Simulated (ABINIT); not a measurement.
## How the form of the self-energy moves the gap of Al2O3 (R-3)

Aim: compare treatments of exchange, screening and correlation for the gap of Al2O3 (R-3).

Program: ABINIT 10.8.3. Level of theory: LDA and many-body steps on it, plane waves. Results are calculated unless marked as measured.

## 1. The structure

Symmetry: R-3, No. 148, trigonal system. Conventional cell: a = 4.798 Å, b = 4.798 Å, c = 13.388 Å, α = 90.00°, β = 90.00°, γ = 120.00°. Nearest to Al lie 6 O at 1.91 Å. Al has 6 O at 1.92 Å nearest. Nearest to Al lie 6 O at 1.83 to 2.00 Å. Nearest to O lie 4 Al at 1.83 to 2.00 Å. Farther neighbours and most contacts between anions are not listed.

The cell and positions are those that the Materials Project relaxed with its own functionals (PBE, PBE+U or r2SCAN), kept fixed. This is not the form that Al2O3 usually takes at ambient conditions.

## 2. Empty states on the mesh, 2×2×2 mesh, 99 bands

This step: ABINIT 10.8.3; DFT, LDA, plane waves, norm-conserving pseudopotentials.

The sums over transitions need many empty states on a uniform mesh; this step solves for them.

run.abi

```
acell 3*1.0 Angstrom
rprim 
  2.398800013908 1.384947833785 4.462708699993
  -2.398800013908 1.384947833785 4.462708699993
  0.000000000000 -2.769895667501 4.462708700014
ntypat 2
znucl 13 8
natom 10
typat 1 1 1 1 2 2 2 2 2 2
xred 
  0.000000000000 0.000000000000 0.000000000000
  0.500000000000 0.500000000000 0.500000000000
  0.693198150000 0.693198150000 0.693198150000
  0.306801850000 0.306801850000 0.306801850000
  0.396037710000 0.107972520000 0.720361470000
  0.892027480000 0.279638530000 0.603962290000
  0.279638530000 0.603962290000 0.892027480000
  0.720361470000 0.396037710000 0.107972520000
  0.107972520000 0.720361470000 0.396037710000
  0.603962290000 0.892027480000 0.279638530000
pp_dirpath "pseudos"
pseudos "Al.upf, O.upf"
ecut 36
ngkpt 2 2 2
nshiftk 1
shiftk 0 0 0
kptopt 1
chksymbreak 0
iscf -2
irdden 1
istwfk *1
nband 99
nbdbuf 8
tolwfr 1e-09
nstep 60
prtvol 0
indata_prefix "in"
outdata_prefix "out"
tmpdata_prefix "tmp"
```

Started as:

```console
$ OMP_NUM_THREADS=1 mpirun -n 4 abinit run.abi > log
```

Numbers of over 12 decimals in the logs are rounded to 6 here.

The log of the run:

```text
.Version 10.8.3 of ABINIT. v10.8.2 released Aug 2026.

 Symmetries : space group R-3 (#148); Bravais hR (rhombohedral)
[... echo of the input left out ...]
== DATASET  1 ==================================================================
-   mpi_nproc: 4, omp_nthreads: 1 (-1 if OMP is not activated)

--- !DatasetInfo
iteration_state: {dtset: 1, }
dimensions: {natom: 10, nkpt: 4, mband: 99, nsppol: 1, nspinor: 1, nspden: 1, mpw: 6226, }
cutoff_energies: {ecut:  36.0, pawecutdg:  -1.0, }
[...]
1.55261    1.56839    1.56839    1.62359    1.64654    1.64654    1.66325    1.67689
   1.70927    1.70927    1.73386    1.74477    1.74830    1.74830    1.76332    1.76332
   1.79601    1.81903    1.81903
 prteigrs : prtvol=0 or 1, do not print more k-points.

== END DATASET(S) ==============================================================
================================================================================

 -outvars: echo values of variables after computation  --------
            nband          99
             nkpt           4
          spgroup         148
 [... the other variables as echoed above ...]

 Calculation completed.
```

Elapsed: 37 s, on 4 MPI ranks of Arm Neoverse N1, shared host; peak memory 0.35 GiB; 2.4 min of CPU time.

Numbers from this step:

```
gap                                                           : 6.045 eV
k of the valence top                                          : 0, 0, 0
k of the conduction bottom                                    : 0, 0, 0
least direct gap                                              : 6.045 eV
k points computed                                             : 4
lowest point of the top converged band, above the valence top : 41.36 eV
```

On this mesh the gap is 6.045 eV.

The density comes from a self-consistent run that is not shown.

## 3. Screening, 2×2×2 mesh, 91 bands, screening to 122.5 eV

The RPA dielectric matrix is built and inverted for each q.

This step: RPA screening on LDA, plane waves, norm-conserving pseudopotentials.

Edit run.abi of step 2 so:

```diff
@@ -28,10 +28,11 @@
 chksymbreak 0
-iscf -2
-irdden 1
 istwfk *1
-nband 99
-nbdbuf 8
-tolwfr 1e-09
-nstep 60
-prtvol 0
+occopt 1
+irdwfk 1
+optdriver 3
+nband 91
+ecuteps 4.5
+inclvkb 2
+awtr 1
+symchi 1
 indata_prefix "in"
```

The log of the run:

```text
.Version 10.8.3 of ABINIT. v10.8.2 released Aug 2026.

 Symmetries : space group R-3 (#148); Bravais hR (rhombohedral)
[... echo of the input left out ...]
== DATASET  1 ==================================================================
-   mpi_nproc: 4, omp_nthreads: 1 (-1 if OMP is not activated)

--- !DatasetInfo
iteration_state: {dtset: 1, }
dimensions: {natom: 10, nkpt: 4, mband: 91, nsppol: 1, nspinor: 1, nspden: 1, mpw: 6226, }
cutoff_energies: {ecut:  36.0, pawecutdg:  -1.0, }
electrons: {nelect:   4.80000000E+01, charge:   0.00000000E+00, occopt:   1.00000000E+00, tsmear:   1.00000000E-02, }

 SCREENING: Calculation of the susceptibility and dielectric matrices

 Based on a program developped by R.W. Godby, V. Olevano, G. Onida, and L. Reining.
 Incorporated in ABINIT by V. Olevano, G.-M. Rignanese, and M. Torrent.
.Using double precision arithmetic ; gwpc =  8

[... cell and pseudopotentials left out ...]
--------------------------------------------------------------------------------

 ==== K-mesh for the wavefunctions ====
 Number of points in the irreducible wedge :     4
[... list of points left out ...]
 Together with  6 symmetry operations and time-reversal symmetry
 yields     8 points in the full Brillouin Zone.

 ==== Q-mesh for the screening function ====
 Number of points in the irreducible wedge :     4
[... list of points left out ...]
 Together with  6 symmetry operations and time-reversal symmetry
 yields     8 points in the full Brillouin Zone.

 setmesh: FFT mesh size selected  =    40x   40x   40
          total number of points  =        64000

 vcoul_init : cutoff-mode = AUXILIARY_FUNCTION
 q-points for optical limit:   1
     1)      0.000010    0.000020    0.000030

- screening: taking advantage of time-reversal symmetry
- Maximum band index for partially occupied states nbvw = 24
- Remaining bands to be divided among processors   nbcw = 67
- Number of bands treated by each node ~16

 Number of electrons calculated from density =   48.0000; Expected =   48.0000
 average of density, n =  0.079959
 r_s =    1.4400
 omega_plasma =   27.2765 [eV]

 calculating chi0 at frequencies [eV] :
  1    0.000000E+00    0.000000E+00
  2    0.000000E+00    2.727654E+01

--------------------------------------------------------------------------------
  q-point number  1        q = ( 0.000000, 0.000000, 0.000000) [r.l.u.]
--------------------------------------------------------------------------------
[... chi0 elements left out ...]
 For q-point:  0.000010 0.000020 0.000030
  dielectric constant =   3.0260
  dielectric constant without local fields =   3.2646

  Average fulfillment of the sum rule on Im[epsilon] for q-point    1 :     43.42  [%]
[... wings left out ...]
  q-point number  2        q = ( 0.500000, 0.000000, 0.000000) [r.l.u.]
--------------------------------------------------------------------------------
[... chi0 elements left out ...]
  Average fulfillment of the sum rule on Im[epsilon] for q-point    2 :     51.18  [%]

 [... 2 further q-points ...]
```

Run time: 42 s. Hardware: 4 MPI ranks; peak memory 1.2 GiB; 2.8 min of CPU time.

Numbers from this step:

* ε∞ with local fields, on this mesh, along the program's q direction: 3.026
* the same without local fields: 3.265
* plasma frequency: 27.28 eV
* plane waves in the screening matrix: 285

Local fields lower ε∞ by 7 %. On a Γ-centred mesh this coarse the value itself is usually too large, while a short band sum pulls it down.

## 4. G0W0, Godby-Needs plasmon pole

The self-energy is evaluated for the states that the input lists, and the levels follow from it, in one-shot runs by the linearised quasiparticle equation.

This step: G0W0 on LDA, plane waves, norm-conserving pseudopotentials.

Edit run.abi of step 3 so:

```diff
@@ -31,8 +31,15 @@
 irdwfk 1
-optdriver 3
+optdriver 4
 nband 91
+gwcalctyp 0
+ecutsigx 36
+symsigma 1
+nkptgw 1
+kptgw 
+  0.0000000000 0.0000000000 0.0000000000
+bdgw 
+  23 26
 ecuteps 4.5
-inclvkb 2
-awtr 1
-symchi 1
+irdscr 1
+ppmodel 1
 indata_prefix "in"
```

The log of the run:

```text
.Version 10.8.3 of ABINIT. v10.8.2 released Aug 2026.

 Symmetries : space group R-3 (#148); Bravais hR (rhombohedral)
[... echo of the input left out ...]
== DATASET  1 ==================================================================
-   mpi_nproc: 4, omp_nthreads: 1 (-1 if OMP is not activated)

--- !DatasetInfo
iteration_state: {dtset: 1, }
dimensions: {natom: 10, nkpt: 4, mband: 91, nsppol: 1, nspinor: 1, nspden: 1, mpw: 6226, }
cutoff_energies: {ecut:  36.0, pawecutdg:  -1.0, }
electrons: {nelect:   4.80000000E+01, charge:   0.00000000E+00, occopt:   1.00000000E+00, tsmear:   1.00000000E-02, }

 SIGMA: Calculation of the GW corrections

 Based on a program developped by R.W. Godby, V. Olevano, G. Onida, and L. Reining.
 Incorporated in ABINIT by V. Olevano, G.-M. Rignanese, and M. Torrent.
.Using double precision arithmetic ; gwpc =  8

[... cell and pseudopotentials left out ...]
--------------------------------------------------------------------------------

 ==== K-mesh for the wavefunctions ====
 Number of points in the irreducible wedge :     4
[... list of points left out ...]
 Together with  6 symmetry operations and time-reversal symmetry
 yields     8 points in the full Brillouin Zone.

 ==== Q-mesh for screening function ====
 Number of points in the irreducible wedge :     4
[... list of points left out ...]
 Together with  6 symmetry operations and time-reversal symmetry
 yields     8 points in the full Brillouin Zone.

 vcoul_init : cutoff-mode = AUXILIARY_FUNCTION
 q-points for optical limit:   1
     1)      0.000010    0.000020    0.000030
 setmesh: FFT mesh size selected  =    54x   54x   54
          total number of points  =       157464

 Number of electrons calculated from density =   48.0000; Expected =   48.0000
 average of density, n =  0.079959
 r_s =    1.4400
 omega_plasma =   27.2765 [eV]

 === KS Band Gaps ===
  >>>> For spin  1
   Minimum direct gap =   6.0449 [eV], located at k-point      :   0.0000  0.0000  0.0000
   Fundamental gap    =   6.0449 [eV], Top of valence bands at :   0.0000  0.0000  0.0000
                                       Bottom of conduction at :   0.0000  0.0000  0.0000
 SIGMA fundamental parameters:
 PLASMON POLE MODEL  1
 number of plane-waves for SigmaX                 6209
 number of plane-waves for SigmaC and W            285
 number of plane-waves for wavefunctions          6209
 number of bands                                    91
 number of independent spin polarizations            1
 number of spinorial components                      1
 number of k-points in IBZ                           4
 number of q-points in IBZ                           4
 number of symmetry operations                       6
 number of k-points in BZ                            8
 number of q-points in BZ                            8
 number of frequencies for dSigma/dE                 9
 frequency step for dSigma/dE [eV]                0.25
 number of omega for Sigma on real axis              0
 max omega for Sigma on real axis  [eV]           0.00
 zcut for avoiding poles [eV]                     0.10

 EPSILON^-1 parameters (SCR file):
 dimension of the eps^-1 matrix on file            285
 dimension of the eps^-1 matrix used               285
 number of plane-waves for wavefunctions          6209
 number of bands                                    91
 number of q-points in IBZ                           4
 number of frequencies                               2
 number of real frequencies                          1
 number of imag frequencies                          1

 matrix elements of self-energy operator (all in [eV])

 Perturbative Calculation

--- !SelfEnergy_ee
iteration_state: {dtset: 1, }
kpoint     : [   0.000,    0.000,    0.000, ]
spin       : 1
KS_gap     :    6.045
QP_gap     :    8.475
Delta_QP_KS:    2.431
data: !SigmaeeData |
     Band     E0 <VxcDFT>   SigX SigC(E0)      Z dSigC/dE  Sig(E)    E-E0       E
       23   4.754 -20.034 -25.114   4.405   0.820  -0.219 -20.588  -0.554   4.200
       24   4.754 -20.034 -25.114   4.405   0.820  -0.219 -20.588  -0.554   4.200
       25  10.799 -13.603  -8.392  -3.027   0.859  -0.164 -11.727   1.876  12.676
       26  13.646 -11.983  -6.257  -3.318   0.864  -0.158  -9.904   2.079  15.725

== END DATASET(S) ==============================================================
================================================================================

 -outvars: echo values of variables after computation  --------
           etotal      0.0000000000E+00
            nband          91
             nkpt           4
          spgroup         148
 [... the other variables as echoed above ...]

 Calculation completed.
```

Elapsed: 6.5 s, on 4 MPI ranks; peak memory 0.78 GiB.

Numbers from this step:

| Property | Result |
| --- | --- |
| G0W0 gap on the points computed | 8.476 eV |
| starting gap on the mesh | 6.045 eV |
| k of the valence top | 0, 0, 0 |
| k of the conduction bottom | 0, 0, 0 |
| Z at the valence top | 0.82 |
| Z at the conduction bottom | 0.859 |
| least direct G0W0 gap on the computed points | 8.476 eV |

The gap on the mesh goes from 6.04 eV to 8.48 eV, a correction of +2.43 eV.

## 5. G0W0, Hybertsen-Louie plasmon pole

Edit run.abi of step 4 so:

```diff
@@ -43,3 +43,3 @@
 irdscr 1
-ppmodel 1
+ppmodel 2
 indata_prefix "in"
```

The log of the run:

```text
.Version 10.8.3 of ABINIT. v10.8.2 released Aug 2026.

 Symmetries : space group R-3 (#148); Bravais hR (rhombohedral)
[... echo of the input left out ...]
== DATASET  1 ==================================================================
-   mpi_nproc: 4, omp_nthreads: 1 (-1 if OMP is not activated)

--- !DatasetInfo
iteration_state: {dtset: 1, }
dimensions: {natom: 10, nkpt: 4, mband: 91, nsppol: 1, nspinor: 1, nspden: 1, mpw: 6226, }
cutoff_energies: {ecut:  36.0, pawecutdg:  -1.0, }
electrons: {nelect:   4.80000000E+01, charge:   0.00000000E+00, occopt:   1.00000000E+00, tsmear:   1.00000000E-02, }

 SIGMA: Calculation of the GW corrections

 Based on a program developped by R.W. Godby, V. Olevano, G. Onida, and L. Reining.
 Incorporated in ABINIT by V. Olevano, G.-M. Rignanese, and M. Torrent.
.Using double precision arithmetic ; gwpc =  8

[... cell and pseudopotentials left out ...]
--------------------------------------------------------------------------------

 ==== K-mesh for the wavefunctions ====
 Number of points in the irreducible wedge :     4
[... list of points left out ...]
 Together with  6 symmetry operations and time-reversal symmetry
 yields     8 points in the full Brillouin Zone.

 ==== Q-mesh for screening function ====
 Number of points in the irreducible wedge :     4
[... list of points left out ...]
 Together with  6 symmetry operations and time-reversal symmetry
 yields     8 points in the full Brillouin Zone.

 vcoul_init : cutoff-mode = AUXILIARY_FUNCTION
 q-points for optical limit:   1
     1)      0.000010    0.000020    0.000030
 setmesh: FFT mesh size selected  =    54x   54x   54
          total number of points  =       157464

 Number of electrons calculated from density =   48.0000; Expected =   48.0000
[...]
number of k-points in IBZ                           4
 number of q-points in IBZ                           4
 number of symmetry operations                       6
 number of k-points in BZ                            8
 number of q-points in BZ                            8
 number of frequencies for dSigma/dE                 9
 frequency step for dSigma/dE [eV]                0.25
 number of omega for Sigma on real axis              0
 max omega for Sigma on real axis  [eV]           0.00
 zcut for avoiding poles [eV]                     0.10

 EPSILON^-1 parameters (SCR file):
 dimension of the eps^-1 matrix on file            285
 dimension of the eps^-1 matrix used               285
 number of plane-waves for wavefunctions          6209
 number of bands                                    91
 number of q-points in IBZ                           4
 number of frequencies                               2
 number of real frequencies                          1
 number of imag frequencies                          1

 matrix elements of self-energy operator (all in [eV])

 Perturbative Calculation

--- !SelfEnergy_ee
iteration_state: {dtset: 1, }
kpoint     : [   0.000,    0.000,    0.000, ]
spin       : 1
KS_gap     :    6.045
QP_gap     :    8.625
Delta_QP_KS:    2.580
data: !SigmaeeData |
     Band     E0 <VxcDFT>   SigX SigC(E0)      Z dSigC/dE  Sig(E)    E-E0       E
       23   4.754 -20.034 -25.114   4.087   0.873  -0.146 -20.900  -0.866   3.888
       24   4.754 -20.034 -25.114   4.087   0.873  -0.146 -20.900  -0.866   3.888
       25  10.799 -13.603  -8.392  -3.291   0.892  -0.121 -11.890   1.714  12.513
       26  13.646 -11.983  -6.257  -3.449   0.895  -0.117  -9.944   2.039  15.685

== END DATASET(S) ==============================================================
================================================================================

 -outvars: echo values of variables after computation  --------
           etotal      0.0000000000E+00
            nband          91
             nkpt           4
          spgroup         148
 [... the other variables as echoed above ...]

 Calculation completed.
```

Elapsed: 6.4 s, on 4 MPI ranks; peak memory 0.77 GiB.

This step gave:

| Item | Value |
| --- | --- |
| G0W0 gap on the points computed | 8.625 eV |
| starting gap on the mesh | 6.045 eV |
| k of the valence top | 0, 0, 0 |
| k of the conduction bottom | 0, 0, 0 |
| Z at the valence top | 0.873 |
| Z at the conduction bottom | 0.892 |
| least direct G0W0 gap on the computed points | 8.625 eV |

Against G0W0 in ABINIT (2×2×2 mesh, 91 bands, screening to 122.5 eV, Godby-Needs plasmon pole), the gap moves by +0.149 eV.

## 6. G0W0, von der Linden-Horsch plasmon pole

Edit run.abi of step 5 so:

```diff
@@ -43,3 +43,3 @@
 irdscr 1
-ppmodel 2
+ppmodel 3
 indata_prefix "in"
```

The log of the run:

```text
.Version 10.8.3 of ABINIT. v10.8.2 released Aug 2026.

 Symmetries : space group R-3 (#148); Bravais hR (rhombohedral)
[... echo of the input left out ...]
== DATASET  1 ==================================================================
-   mpi_nproc: 4, omp_nthreads: 1 (-1 if OMP is not activated)

--- !DatasetInfo
iteration_state: {dtset: 1, }
dimensions: {natom: 10, nkpt: 4, mband: 91, nsppol: 1, nspinor: 1, nspden: 1, mpw: 6226, }
cutoff_energies: {ecut:  36.0, pawecutdg:  -1.0, }
[...]
24   4.754 -20.034 -25.114   4.348   0.881  -0.135 -20.679  -0.645   4.109
       25  10.799 -13.603  -8.392  -3.154   0.906  -0.103 -11.738   1.865  12.664
       26  13.646 -11.983  -6.257  -3.446   0.912  -0.096  -9.903   2.080  15.726

== END DATASET(S) ==============================================================
================================================================================

 -outvars: echo values of variables after computation  --------
           etotal      0.0000000000E+00
            nband          91
             nkpt           4
          spgroup         148
 [... the other variables as echoed above ...]

 Calculation completed.
```

Wall time 5.7 s (4 MPI ranks); peak memory 0.63 GiB; 23 s of CPU time.

Numbers from this step:

```
G0W0 gap on the points computed              : 8.555 eV
starting gap on the mesh                     : 6.045 eV
k of the valence top                         : 0, 0, 0
k of the conduction bottom                   : 0, 0, 0
least direct G0W0 gap on the computed points : 8.555 eV
```

Against G0W0 in ABINIT (2×2×2 mesh, 91 bands, screening to 122.5 eV, Godby-Needs plasmon pole), the gap moves by +0.079 eV.

(Part 1 of 3 ends here.)

[Paths, hosts, dates, memory and timing lines, banners, echoed tables and standing remarks are left out of the program output.]

[Logs are printed without paths, hosts, clocks, repeated set-up lines and the standing remarks that a program may print on its own settings, such as how far it seeks lower states.]

[Runs of the session that timed out or met a known fault of the program may be left out.]

[Hosts, paths, dates, database ids (printed as entryN), source tags and the programs' standing remarks are cut or masked in the printed files.]

[G0W0 gaps are taken among the corrected bands and points alone; a level outside them can change the order at an edge.]

[Where the unnamed code stands beside ABINIT at settings called matched, ABINIT's density can come from a denser mesh and the files from another edition; pairs whose starting gaps differed by over 0.03 eV were left out, so agreement reads better than it is.]
